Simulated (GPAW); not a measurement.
## CaMg2Bi2 (P-3m1): G0W0 on several meshes in GPAW

Aim: the GW shift of CaMg2Bi2 (P-3m1) against the k mesh.

Calculated with GPAW 26.7.0; LDA and many-body steps on it, plane waves.

This is a report of a sequence of runs, with most program output left out.

### Step 1. Set-up

Symmetry: P-3m1, No. 164, trigonal system. Conventional cell: a = 4.730 Å, b = 4.730 Å, c = 7.680 Å, α = 90.00°, β = 90.00°, γ = 120.00°. Ca has 6 Bi at 3.30 Å nearest. Nearest to Mg lie 4 Bi at 2.90 to 2.98 Å. Nearest to Bi lie 4 Mg at 2.90 to 2.98 Å and 3 Ca at 3.30 Å. Farther neighbours are not listed.

Structure file:

```
Ca Mg Bi
1.0
     4.73000    0.00000    0.00000
    -2.36500    4.09630    0.00000
     0.00000    0.00000    7.68000
Ca Mg Bi
1 2 2
Cartesian
  0.0000 0.0000 0.0000
  0.0000 2.7309 4.8376
  2.3650 1.3654 2.8424
  0.0000 2.7309 1.8601
  2.3650 1.3654 5.8199
```

The cell and positions come from the Crystallography Open Database and are kept as given unless a step says otherwise. Spin-orbit coupling is left out unless a step names it.

### Step 2. Empty states on the mesh, 3×3×2 mesh, 251 bands

This step: GPAW 26.7.0; DFT, LDA, plane waves, PAW.

The sums over transitions need many empty states on a uniform mesh; this step solves for them.

run.py reads:

```python
import json
import numpy as np
from gpaw.mpi import world
from gpaw import GPAW

calc = GPAW('gs.gpw').fixed_density(kpts={'size': (3, 3, 2), 'gamma': True},
    parallel={'domain': 1, 'band': 1},
    txt='nscf.txt')
calc.diagonalize_full_hamiltonian(nbands=251)
calc.write('full.gpw', mode='all')
res = {}
kpts = calc.get_ibz_k_points()
res['kpts'] = kpts
res['eigenvalues'] = [calc.get_eigenvalues(kpt=k) for k in range(len(kpts))]
res['n_electrons'] = calc.get_number_of_electrons()

if world.rank == 0:
    with open('result.json', 'w') as f:
        json.dump(res, f, default=lambda x: x.tolist())
```

Command:

```console
$ mpirun -n 4 gpaw python run.py
```

Elapsed: 41 s, on 4 MPI ranks of AMD EPYC 9R14 (Zen 4), shared host; peak memory 3.5 GiB.

This step gave:

```yaml
gap: 0.5314 eV
k_of_the_valence_top: 0, 0, 0
k_of_the_conduction_bottom: 0, 0, 0
least_direct_gap: 0.5314 eV
k_points_computed: 6
lowest_point_of_the_top_converged_band_above_the_valence_top: 65.9942 eV
```

On this mesh the gap is 0.531 eV.

### Step 3. 3×3×2

G0W0 replaces the xc potential by the self-energy, built once from these orbitals. Only a window of levels is corrected, while the sums run over the empty bands that the input names.

This step: G0W0 on LDA, plane waves, PAW.

run.py reads:

```python
import json
import numpy as np
from gpaw.mpi import world
from gpaw.response.g0w0 import G0W0

gw = G0W0('full.gpw',
    filename='gw',
    kpts=[0],
    bands=(28, 32),
    ecut=48,
    nbands=112,
    integrate_gamma='WS',
    ppa=True)
gw.calculate()
res = {mode: {k: v for k, v in r.items() if k != 'sigma_eskwn'}
       for mode, r in gw.all_results.items()}

if world.rank == 0:
    with open('result.json', 'w') as f:
        json.dump(res, f, default=lambda x: x.tolist())
```

Command:

```console
$ mpirun -n 4 gpaw python run.py
```

Elapsed: 16 s, on 4 MPI ranks; peak memory 1.5 GiB.

This step gave:

| Item | Value |
| --- | --- |
| G0W0 gap on the points computed | 1.108 eV |
| least direct G0W0 gap on the computed points | 1.108 eV |
| Z at the valence top | 0.7915 |
| Z at the conduction bottom | 0.7961 |
| starting gap on the mesh | 0.5314 eV |
| k of the valence top | 0, 0, 0 |
| k of the conduction bottom | 0, 0, 0 |

The gap on the mesh goes from 0.53 eV to 1.11 eV, a correction of +0.58 eV.

### Step 4. Empty states on the mesh, 3×3×1 mesh, 122 bands

This step: DFT, LDA, plane waves, PAW.

run.py reads:

```python
import json
import numpy as np
from gpaw.mpi import world
from gpaw import GPAW

calc = GPAW('gs.gpw').fixed_density(kpts={'size': (3, 3, 1), 'gamma': True},
    nbands=142,
    convergence={'bands': 122},
    txt='nscf.txt')
calc.write('full.gpw', mode='all')
res = {}
kpts = calc.get_ibz_k_points()
res['kpts'] = kpts
res['eigenvalues'] = [calc.get_eigenvalues(kpt=k) for k in range(len(kpts))]
res['n_electrons'] = calc.get_number_of_electrons()

if world.rank == 0:
    with open('result.json', 'w') as f:
        json.dump(res, f, default=lambda x: x.tolist())
```

Command:

```console
$ mpirun -n 4 gpaw python run.py
```

Elapsed: 9.5 s, on 4 MPI ranks; peak memory 0.76 GiB.

This step gave:

- gap: 0.5314 eV
- k of the valence top: 0, 0, 0
- k of the conduction bottom: 0, 0, 0
- least direct gap: 0.5314 eV
- k points computed: 3
- lowest point of the top converged band, above the valence top: 33.04 eV

On this mesh the gap is 0.531 eV.

### Step 5. 3×3×1

This step: G0W0 on LDA, plane waves, PAW.

run.py reads:

```python
import json
import numpy as np
from gpaw.mpi import world
from gpaw.response.g0w0 import G0W0

gw = G0W0('full.gpw',
    filename='gw',
    kpts=[0],
    bands=(28, 32),
    ecut=48,
    nbands=112,
    integrate_gamma='WS',
    ppa=True)
gw.calculate()
res = {mode: {k: v for k, v in r.items() if k != 'sigma_eskwn'}
       for mode, r in gw.all_results.items()}

if world.rank == 0:
    with open('result.json', 'w') as f:
        json.dump(res, f, default=lambda x: x.tolist())
```

Command:

```console
$ mpirun -n 4 gpaw python run.py
```

Elapsed: 8.5 s, on 4 MPI ranks; peak memory 1.4 GiB.

Numbers from this step:

```yaml
g0w0_gap_on_the_points_computed: 1.051 eV
least_direct_g0w0_gap_on_the_computed_points: 1.051 eV
z_at_the_valence_top: 0.7870
z_at_the_conduction_bottom: 0.7930
starting_gap_on_the_mesh: 0.5314 eV
k_of_the_valence_top: 0, 0, 0
k_of_the_conduction_bottom: 0, 0, 0
```

Against G0W0 in GPAW (3×3×2 mesh, 112 bands, screening to 48 eV, Godby-Needs plasmon pole), the gap moves by −0.057 eV.

### Step 6. The runs together

Times are wall times on 4 MPI ranks of AMD EPYC 9R14 (Zen 4), shared host, good to a factor of about two.

```csv
run,mesh,bands,screening cutoff (eV),DFT gap (eV),gap on the mesh (eV),direct (eV),time
3×3×2,3×3×2,112,48,0.531,1.108,1.108,16 s
3×3×1,3×3×1,112,48,0.531,1.051,1.051,8.5 s
```

### Step 7. Outcome

```yaml
3x3x2: 1.108 eV
3x3x1: 1.051 eV
known_limits: not at the basis limit; no spin-orbit coupling; coarse k mesh
```

**Reading.** 3×3×1: −0.057 eV against 3×3×2. Bands and cutoff are finite, so the gap is not at the basis limit. The miss can reach some tenths of an eV and take either sign; the mesh is an error of its own. These stock PAW sets were not made for GW. In the G0W0 runs levels were corrected at 1 k point alone, so a gap called «on the mesh» is the least over those, and an edge elsewhere would be missed. The 3×3×2 mesh is coarse for this cell, which bears on the long-range parts of exchange and screening. Mesh or cutoff lie under what a gap needs, so these runs test behaviour and cost; their gaps are not to be quoted. Where an edge is built on 6p states of lead, bismuth or thallium, scalar-relativistic gaps usually stand too wide, by a few tenths to over one eV. The many-body steps are scalar-relativistic: spin-orbit coupling is not in them.

[Paths, hosts, dates, memory and timing lines, banners, echoed tables and standing remarks are left out of the program output.]

[Logs are printed without paths, hosts, clocks, repeated set-up lines and the standing remarks that a program may print on its own settings, such as how far it seeks lower states.]

[Runs of the session that timed out or met a known fault of the program may be left out.]

[Hosts, paths, dates, database ids (printed as entryN), source tags and the programs' standing remarks are cut or masked in the printed files.]
